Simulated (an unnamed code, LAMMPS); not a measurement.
# Glassy 69CaO-31Al2O3 (mol %) (141 atoms): cheaper and dearer calculations compared

One fixed geometry of glassy 69CaO-31Al2O3 (mol %) (141 atoms) is solved on a ladder of settings. A setting counts as converged where the r.m.s. difference of forces stays under 1 % of the r.m.s. force.

Program: the unnamed code. Level of theory: Kohn-Sham DFT, PBE, PAW (set soft_2), plane waves. Results are calculated unless marked as measured.

**1. The starting structure**

The cell holds 141 atoms: 33 Ca, 30 Al and 78 O. Its edges and angles: a = 11.966 Å, b = 11.966 Å, c = 11.966 Å, α = 90.0°, β = 90.0°, γ = 90.0°. 141 atoms (33 Ca, 30 Al, 78 O) placed at random at 3.31 g/cm³, melted at 4000 K for 10 ps at fixed volume with the Morse and Coulomb pair potential with partial charges (Pedone, Malavasi, Menziani, Cormack and Segre, J. Phys. Chem. B 110, 11780 (2006)). Quenched from 4000 K to 300 K at 30 K/ps and fixed volume, held 10 ps at zero pressure, then minimised at fixed cell.

Limits known from the start: The quench rate of 30 K/ps is orders of magnitude faster than experiment, which tends to freeze in extra defects. The starting topology of bonds comes from the classical model, and needn't be the one that DFT or experiment would give. Only the Γ point is sampled in the main run, in a cell whose shortest periodic width is 12 Å.

**2. How the cell was made**

A classical potential supplies the starting structure, since it reaches far longer times than DFT.

This step: classical MD, Morse and Coulomb pair potential with partial charges (Pedone, Malavasi, Menziani, Cormack and Segre, J. Phys. Chem. B 110, 11780 (2006)) (LAMMPS 22 Jul 2025 - Update 4).

in.lmp

```
# melt-quench of Ca33Al30O78
units metal
atom_style charge
boundary p p p
region box block 0 11.9258 0 11.9258 0 11.9258
create_box 3 box
mass 1 40.0780   # Ca
mass 2 26.9815   # Al
mass 3 15.9990   # O
create_atoms 1 random 33 439844 NULL overlap 1.5 maxtry 2000
create_atoms 2 random 30 439851 NULL overlap 1.5 maxtry 2000
create_atoms 3 random 78 439858 NULL overlap 1.5 maxtry 2000
pair_style hybrid/overlay pedone 5.5 coul/long 8.0
pair_coeff * * coul/long
pair_coeff 1 3 pedone 0.030211 2.241334 2.923245 5   # Ca-O
pair_coeff 2 3 pedone 0.361581 1.900442 2.164818 0.9   # Al-O
pair_coeff 3 3 pedone 0.042395 1.379316 3.618701 22   # O-O
set type 1 charge 1.2
set type 2 charge 1.8
set type 3 charge -1.2
kspace_style pppm 1.0e-4
neigh_modify delay 0 every 1 check yes
thermo_style custom step time temp pe press density
thermo_modify norm yes
timestep 0.002
thermo 100
min_style cg
minimize 1e-4 1e-4 200 2000
reset_timestep 0
velocity all create 4000 439845 mom yes dist gaussian
fix lim all nve/limit 0.05
fix lan all langevin 4000 4000 0.2 439846 zero yes
thermo 500
run 1000 post no
# [... 10 lines left out ...]
thermo 1666
fix md all npt temp 300 300 0.2 iso 0 0 2
run 5000 post no
unfix md
thermo 100
min_style cg
minimize 0 1e-3 2000 20000
write_dump all custom glass.dump id type xs ys zs modify sort id
```

On the command line:

```sh
lmp -in in.lmp -log none -nocite
```

Numbers of over 12 decimals in the logs are rounded to 6 here.

The program printed:

```text
LAMMPS (22 Jul 2025 - Update 4)
Created orthogonal box = (0 0 0) to (11.9258 11.9258 11.9258)
Created 33 atoms
Created 30 atoms
Created 78 atoms
PPPM initialization ...
  G vector (1/distance) = 0.37390529
  grid = 12 12 12
  estimated relative force accuracy = 6.7961441e-05
   Step          Time           Temp          PotEng         Press         Density
         0   0              0             -0.91910346     1104514.9      3.3089912
        86   0.172          0             -10.455681      35921.358      3.3089912
Minimization stats:
  Stopping criterion = energy tolerance
  Energy initial, next-to-last, final =
    -0.919103455462351  -10.4546793108584  -10.4556810970047
  Force two-norm initial, final = 348.44917 1.8298913
  Iterations, force evaluations = 86 106
   Step          Time           Temp          PotEng         Press         Density
         0   0              4000          -10.455681      81505.019      3.3089912
       500   1              2032.2977     -10.230521      112352.77      3.3089912
      1000   2              2271.3238     -10.262933      90336.95       3.3089912
   Step          Time           Temp          PotEng         Press         Density
[... 2 lines left out ...]
      2499   4.998          3524.8544     -9.9310092      188111.83      3.3089912
      3332   6.664          4081.0697     -9.8899359      173124.45      3.3089912
      4165   8.33           4316.9449     -9.926579       151382.03      3.3089912
      4998   9.996          3913.4702     -9.9706784      191407.15      3.3089912
      5831   11.662         4029.9376     -9.9476569      159434.79      3.3089912
[... 1 line left out ...]
   Step          Time           Temp          PotEng         Press         Density
[... 12 lines left out ...]
   Step          Time           Temp          PotEng         Press         Density
[... 3 lines left out ...]
     71638   143.276        322.8039      -10.528663      4368.0598      3.2936443
     72667   145.334        260.00113     -10.534833     -3804.6078      3.2756959
   Step          Time           Temp          PotEng         Press         Density
     72667   145.334        260.00113     -10.534833     -3804.5832      3.2756959
     72685   145.37         260.00113     -10.573289     -13226.955      3.2756959
Minimization stats:
  Stopping criterion = linesearch alpha is zero
  Energy initial, next-to-last, final =
     -10.5348325080973  -10.5732892011537  -10.5732892011537
  Force two-norm initial, final = 12.577297 0.28541072
  Iterations, force evaluations = 18 67
```

**3. Plane-wave single point**

This run is the reference for what follows, at a cutoff of 420 eV.

input.yaml

```yaml
crystal:
  lattice:
    - [11.96607, 0.0, 0.0]
    - [0.0, 11.96607, 0.0]
    - [0.0, 0.0, 11.96607]
  atoms:
    - { symbol: Ca, position: [0.17127, 0.19574, 0.61879] }
    - { symbol: Ca, position: [0.28931, 0.6923, 0.14086] }
    - { symbol: Ca, position: [0.00169, 0.32227, 0.32709] }
    - { symbol: Ca, position: [0.3498, 0.92588, 0.24223] }
    - { symbol: Ca, position: [0.39881, 0.47216, 0.04682] }
    - { symbol: Ca, position: [0.25251, 0.70171, 0.87613] }
    - { symbol: Ca, position: [0.3474, 0.03946, 0.78224] }
    - { symbol: Ca, position: [0.8643, 0.31247, 0.84074] }
    - { symbol: Ca, position: [0.4287, 0.89794, 0.97553] }
    - { symbol: Ca, position: [0.96436, 0.07588, 0.77512] }
    - { symbol: Ca, position: [0.46399, 0.21633, 0.95712] }
    - { symbol: Ca, position: [0.58547, 0.0077, 0.65567] }
    - { symbol: Ca, position: [0.84584, 0.08851, 0.28739] }
    - { symbol: Ca, position: [0.43919, 0.21704, 0.61026] }
    - { symbol: Ca, position: [0.3766, 0.64304, 0.36771] }
    - { symbol: Ca, position: [0.62801, 0.31531, 0.75247] }
    - { symbol: Ca, position: [0.15826, 0.44743, 0.08958] }
    - { symbol: Ca, position: [0.3522, 0.4206, 0.76903] }
    - { symbol: Ca, position: [0.12709, 0.58578, 0.32168] }
    - { symbol: Ca, position: [0.58564, 0.77419, 0.34411] }
    - { symbol: Ca, position: [0.31987, 0.32051, 0.29503] }
    - { symbol: Ca, position: [0.43491, 0.78718, 0.61537] }
    - { symbol: Ca, position: [0.97112, 0.65341, 0.59259] }
    - { symbol: Ca, position: [0.05028, 0.54196, 0.85015] }
    - { symbol: Ca, position: [0.0036, 0.3837, 0.59218] }
    - { symbol: Ca, position: [0.70825, 0.24893, 0.14169] }
    - { symbol: Ca, position: [0.85728, 0.8522, 0.46879] }
    - { symbol: Ca, position: [0.04825, 0.86507, 0.2323] }
    - { symbol: Ca, position: [0.65451, 0.01134, 0.41444] }
    - { symbol: Ca, position: [0.52426, 0.59437, 0.84121] }
    - { symbol: Ca, position: [0.16422, 0.2954, 0.89033] }
    - { symbol: Ca, position: [0.69785, 0.08389, 0.877] }
    [... 103 atom lines left out ...]
    - { symbol: O, position: [0.88976, 0.10928, 0.95524] }
    - { symbol: O, position: [0.41654, 0.66992, 0.99609] }
    - { symbol: O, position: [0.24463, 0.01426, 0.39279] }
    - { symbol: O, position: [0.71759, 0.55291, 0.62316] }
    - { symbol: O, position: [0.03297, 0.25852, 0.74809] }
    - { symbol: O, position: [0.05155, 0.80956, 0.49948] }
kpoints:
  mp_grid: { grid: [1, 1, 1] }
hamiltonian:
  xc: pbe
scf:
  occupations: { method: fixed }
output:
  forces: true
  stress: true
  populations: intrinsic
  dos:
    method: { smearing: { sigma: 0.1 } }
    de: 0.1
    projected: { site_lists: { Al: [Al], Ca: [Ca], O: [O] } }
  eigenvalues: true
  write_density: true
  write_potential: true
  volumetric_format: npy
  elf: true
```

On the command line:

```sh
dft run input.yaml --threads 8 --pin off --max-ram 15872MiB --backend cpu --events-out ev --progress --plain --runs-dir out
```

The program printed:

```text
Engine: dft, x86_64-unknown-linux-gnu
Pseudopotentials: kind: paw
Pseudopotential: Ca, paw, valence charge 10, recommended cutoff 420 eV (normal), Ca.paw
Pseudopotential: Al, paw, valence charge 3, recommended cutoff 420 eV (normal), Al.paw
Pseudopotential: O, paw, valence charge 6, recommended cutoff 420 eV (normal), O.paw
Functional definition: PBE
  parameter kappa = 0.804
  parameter beta = 0.066725
  exchange = pbe_x(kappa = kappa, mu = beta*pi^2/3)
  correlation = pbe_c(beta = beta)
Crystal: 141 atoms, lattice volume = 1713.384 Å³
Basis set: ecut = 420 eV, 33371 PW (Γ), exchange–correlation on 160×160×160 points (8 copies of the dense FFT grid, shifted against one another)
Bands: 585, of which v1, the nominal top of the filled ones, is band 444 counted from 1 (443 counted from 0)
Symmetry: 1 space group operations
Space group: P1 (ITA 1), of the structure as read, at distance tolerance 1.2e-4 Å
k-points: 1
Non-local potential: Ca, projectors of the file, l = 0: 3, l = 1: 2, l = 2: 2
Non-local potential: Al, projectors of the file, l = 0: 2, l = 1: 2, l = 2: 1
Non-local potential: O, projectors of the file, l = 0: 2, l = 1: 2, l = 2: 1
PAW form: soft (Blöchl's): semilocal exchange-correlation on the pseudo side does not see the compensation charge
PAW one-centre angular grid: Ca, 110 points (default); XC on 64 Gauss nodes
PAW one-centre angular grid: Al, 110 points (default); XC on 64 Gauss nodes
PAW one-centre angular grid: O, 110 points (default); XC on 64 Gauss nodes
Initial density: superposition of atomic densities (neutral atoms: chi_scale 0, normalization atom), corrected by the library's trained network
Initial wavefunctions: pseudopotential atomic-orbital guess
Functional: x = pbe(κ = 0.804, μ = 0.219515), c = pbe(β = 0.066725)
SCF iter   1: F=—  HF=-120548.104052 eV  |F-HF|=—  |Δ(HF+E_count)|=         —  Δρ=2.17e-3  dr2=1.22e-1  ethr=1.77e-3  ⟨swp⟩=6.0  Hψ=1991  notcnv=0  defer=139
preconditioner: auto → Resta (q_TF=auto, 2.445 Å⁻¹)  ε∞=3.6  [insulator: Δε(μ)=3.746 eV  Ē_g=15.905 eV  n_scr=436 (ndim 8)  ℏωp=25.7 eV  f_vac=0.013  ε∞_Penn≈3.6]
SCF iter   2: F=—  HF=-120548.111182 eV  |F-HF|=—  |Δ(HF+E_count)|=   7.13e-3  Δρ=1.15e-3  dr2=2.38e-2  ethr=1.37e-5  ⟨swp⟩=3.0  Hψ=989  notcnv=0  defer=139
SCF iter   3: F=—  HF=-120548.113455 eV  |F-HF|=—  |Δ(HF+E_count)|=   2.27e-3  Δρ=5.09e-4  dr2=7.67e-3  ethr=2.68e-6  ⟨swp⟩=3.0  Hψ=699  notcnv=0  defer=139
SCF iter   4: F=—  HF=-120548.114011 eV  |F-HF|=—  |Δ(HF+E_count)|=   5.56e-4  Δρ=1.94e-4  dr2=6.32e-4  ethr=8.64e-7  ⟨swp⟩=3.0  Hψ=767  notcnv=0  defer=139
SCF iter   5: F=—  HF=-120548.114031 eV  |F-HF|=—  |Δ(HF+E_count)|=   2.07e-5  Δρ=1.02e-4  dr2=1.59e-4  ethr=7.12e-8  ⟨swp⟩=2.0  Hψ=734  notcnv=0  defer=139
SCF iter   6: F=—  HF=-120548.114032 eV  |F-HF|=—  |Δ(HF+E_count)|=   3.00e-7  Δρ=2.90e-5  dr2=1.29e-5  ethr=1.80e-8  ⟨swp⟩=2.0  Hψ=714  notcnv=0  defer=139
SCF iter   7: F=—  HF=-120548.113580 eV  |F-HF|=—  |Δ(HF+E_count)|=   4.52e-4  Δρ=1.60e-5  dr2=3.36e-6  ethr=1.45e-9  ⟨swp⟩=2.0  Hψ=1028  notcnv=0  defer=138
SCF iter   8: F=—  HF=-120548.113580 eV  |F-HF|=—  |Δ(HF+E_count)|=   6.97e-7  Δρ=6.00e-6  dr2=4.66e-7  ethr=3.78e-10  ⟨swp⟩=2.0  Hψ=760  notcnv=0  defer=138
SCF iter   9: F=—  HF=-120548.113581 eV  |F-HF|=—  |Δ(HF+E_count)|=   4.07e-7  Δρ=2.81e-6  dr2=1.16e-7  ethr=1.13e-11  ⟨swp⟩=21.0  Hψ=5568  notcnv=0
SCF iter  10: F=-120548.113581 eV  HF=-120548.113581 eV  |F-HF|=1.89e-9  |Δ(HF+E_count)|=   5.68e-9  Δρ=1.12e-6  dr2=1.73e-8  ethr=1.13e-11  ⟨swp⟩=7.0  Hψ=2993  notcnv=0
SCF 1 converged in 10 iterations: F = -120548.113581 eV  dr2 = 1.73e-8
  greatest PAW one-centre occupation: 0.995 electrons in one spin orbital (limit 2), on the Ca atom at site 17 (counted from 0), in its partial waves of l = 0
SCF converged after 10 iterations
Free energy (F): -120548.113581 eV
Harris-Foulkes:  -120548.113581 eV  (|F-HF|=1.89e-9)
Internal energy: -120548.113581 eV  (E = F + TS)
E sigma→0 (E₀):  -120548.113581 eV
Fermi energy:    6.938693 eV
--- Per-component energies (eV) ---
  E_band       = -3970.805479
  E_kinetic    = 23882.612787
  E_local      = -49508.816955  (includes V_loc(G=0)·N_el)
  E_nonlocal   = 6142.181366
  E_hartree    = 17315.104750
  E_xc         = -11620.527006
  E_vxc        = -14051.270543  (∫ρ·V_xc dr)
  E_paw        = -54715.840220  (= ΣΔE_a)
  E_vpaw       = -5065.913970  (= ΣTr[D̂ρ^β])
  E_aug_tail   = 0.193918  (compensation charges beyond the density's cutoff)
  E_ewald      = -52043.022220
  E_smearing   = -0.000000  (= −TS)
  E_closure    = 0.000000  (closes the sum)
  Σ components = -120548.113581   (vs F -120548.113581, Δ=0.00e0)
--- Forces (eV/Å), atoms counted from 1 ---
  atom   1  Ca     0.16739413    -0.05301958    -0.29822697
  atom   2  Ca    -0.42666993     0.24796739    -0.51761336
  atom   3  Ca     0.43541180    -0.16253300     0.15399002
  atom   4  Ca     0.06142864     0.55389737     0.18531596
  atom   5  Ca     0.62465414    -0.42368487    -0.00676028
  atom   6  Ca     0.15806711    -0.02281227    -0.52348452
  atom   7  Ca    -0.34017007    -0.15157674    -0.24688821
  atom   8  Ca     0.42871525     0.50952848     0.23876653
  atom   9  Ca     0.60590853    -0.14632087     0.45379857
  atom  10  Ca     0.06412710     0.19268533    -0.11230586
  atom  11  Ca     0.30422510    -0.34209861     0.56327814
  atom  12  Ca     0.08760455    -0.07008832     0.31400468
  atom  13  Ca     0.53089446    -0.14970554    -0.51106360
  atom  14  Ca    -0.34769511     0.28748677    -0.94566547
[...]
atom 140  O      0.06164171     0.03171550     0.07631396
  atom 141  O     -1.02032112    -0.00893359     0.19345215
  max |Σ_I F_I| component: 1.57e-4 eV/Å
--- Stress (GPa, compression-positive) ---
        4.642088       0.993727       0.934233
        0.993726       5.324129      -0.285296
        0.934232      -0.285293       5.552694
  P = ⅓ Tr σ = 5.1730 GPa (51.730 kbar)
--- Band table (eV) ---
  k-point 0: bands = ["-32.1304", "-32.1175", "-32.0023", "-31.9991", [... 569 levels ...], "14.6853", "14.6925", "14.7015", "14.7167", "14.7578", "14.7854", "14.8196", "14.8249", "14.8293", "14.8476", "14.8772", "14.8868"]
--- intrinsic populations: 141 sites ---
  site symbol       q [e]
     0     Ca      8.2610
     1     Ca      8.3077
     2     Ca      8.2537
[...]
140      O      7.1584
  spilling = 0.000000 (of n_electrons = 888.000000)
```

Run time: 9.7 s. Hardware: 8 threads of AMD EPYC 9R45, shared host; peak memory 2.8 GiB; 70 s of CPU time.

Read from the output:

| Item | Value |
| --- | --- |
| free energy | -120548.1136 eV |
| free energy per atom | -854.9512 eV/atom |
| SCF cycles | 10 |
| pressure | 5.173 GPa |
| r.m.s. force component | 0.6621 eV/Å |
| longest force | 2.586 eV/Å |
| Fermi energy | 6.939 eV |
| gap (highest filled to lowest empty level) | 3.749 eV |

The r.m.s. force component of 0.66 eV/Å and the pressure of 5.2 GPa set the scale for the differences below.

**4. K-mesh 2×2×2**

Large cells are often run on few k-points; this run checks whether the reference had enough.

input.yaml, the sections that differ from step 3:

```yaml
kpoints:
  mp_grid: { grid: [2, 2, 2] }
output:
  forces: true
  stress: true
  populations: intrinsic
  dos:
    method: { smearing: { sigma: 0.08 } }
    de: 0.1
    projected: { site_lists: { Al: [Al], Ca: [Ca], O: [O] } }
  eigenvalues: true
# crystal, hamiltonian, scf: as in step 3
```

The program printed:

```text
[...]
Crystal: 141 atoms, lattice volume = 1713.384 Å³
Basis set: ecut = 420 eV, 33371 PW (Γ), exchange–correlation on 160×160×160 points (8 copies of the dense FFT grid, shifted against one another)
Bands: 585, of which v1, the nominal top of the filled ones, is band 444 counted from 1 (443 counted from 0)
Symmetry: 1 space group operations
[...]
k-points: 8
[...]
SCF iter   1: F=—  HF=-120548.237349 eV  |F-HF|=—  |Δ(HF+E_count)|=         —  Δρ=2.15e-3  dr2=1.21e-1  ethr=1.77e-3  ⟨swp⟩=5.1  Hψ=15979  notcnv=0  defer=1106
[...]
SCF iter   9: F=—  HF=-120548.217761 eV  |F-HF|=—  |Δ(HF+E_count)|=   4.42e-7  Δρ=3.49e-6  dr2=1.73e-7  ethr=1.13e-11  ⟨swp⟩=17.4  Hψ=32234  notcnv=0
SCF iter  10: F=-120548.217761 eV  HF=-120548.217761 eV  |F-HF|=2.81e-9  |Δ(HF+E_count)|=   1.27e-8  Δρ=1.02e-6  dr2=1.31e-8  ethr=1.13e-11  ⟨swp⟩=3.2  Hψ=11219  notcnv=0
SCF 1 converged in 10 iterations: F = -120548.217761 eV  dr2 = 1.31e-8
[...]
SCF converged after 10 iterations
Free energy (F): -120548.217761 eV
[...]
Internal energy: -120548.217761 eV  (E = F + TS)
E sigma→0 (E₀):  -120548.217761 eV
Fermi energy:    6.936195 eV
[...]
Σ components = -120548.217761   (vs F -120548.217761, Δ=0.00e0)
--- Forces (eV/Å), atoms counted from 1 ---
  atom   1  Ca     0.16388531    -0.05415417    -0.29914269
  atom   2  Ca    -0.43151777     0.24677930    -0.51542534
  atom   3  Ca     0.43252991    -0.16022137     0.15382615
  atom   4  Ca     0.06327484     0.55282701     0.18217515
[...]
atom 141  O     -1.02030352    -0.00638888     0.19605773
  max |Σ_I F_I| component: 1.65e-4 eV/Å
--- Stress (GPa, compression-positive) ---
        4.652157       0.991991       0.933246
        0.991990       5.343179      -0.285634
        0.933245      -0.285631       5.565845
  P = ⅓ Tr σ = 5.1871 GPa (51.871 kbar)
--- Band table (eV; the first three rows and the last of 8) ---
[...]
--- intrinsic populations: 141 sites ---
  site symbol       q [e]
     0     Ca      8.2616
     1     Ca      8.3079
     2     Ca      8.2544
[...]
140      O      7.1581
  spilling = -0.000000 (of n_electrons = 888.000000)
```

Elapsed: 87 s, on 8 threads; peak memory 12 GiB.

The program notes that it cut back its work space to fit the memory limit.

Forces differ from the reference by 1.9 meV/Å r.m.s., 0.28 % of their size, well within a tolerance of 1 %; the energy by -0.74 meV/atom. It took 87 s and 10 cycles; the reference's time can't be set against it, since the two runs asked for unlike analyses.

(Continued in part 2 of 3.)

[Logs are printed without paths, hosts, clocks, repeated set-up lines and the standing remarks that a program may print on its own settings, such as how far it seeks lower states.]

[Hosts, paths, dates, database ids (printed as entryN), source tags and the programs' standing remarks are cut or masked in the printed files.]
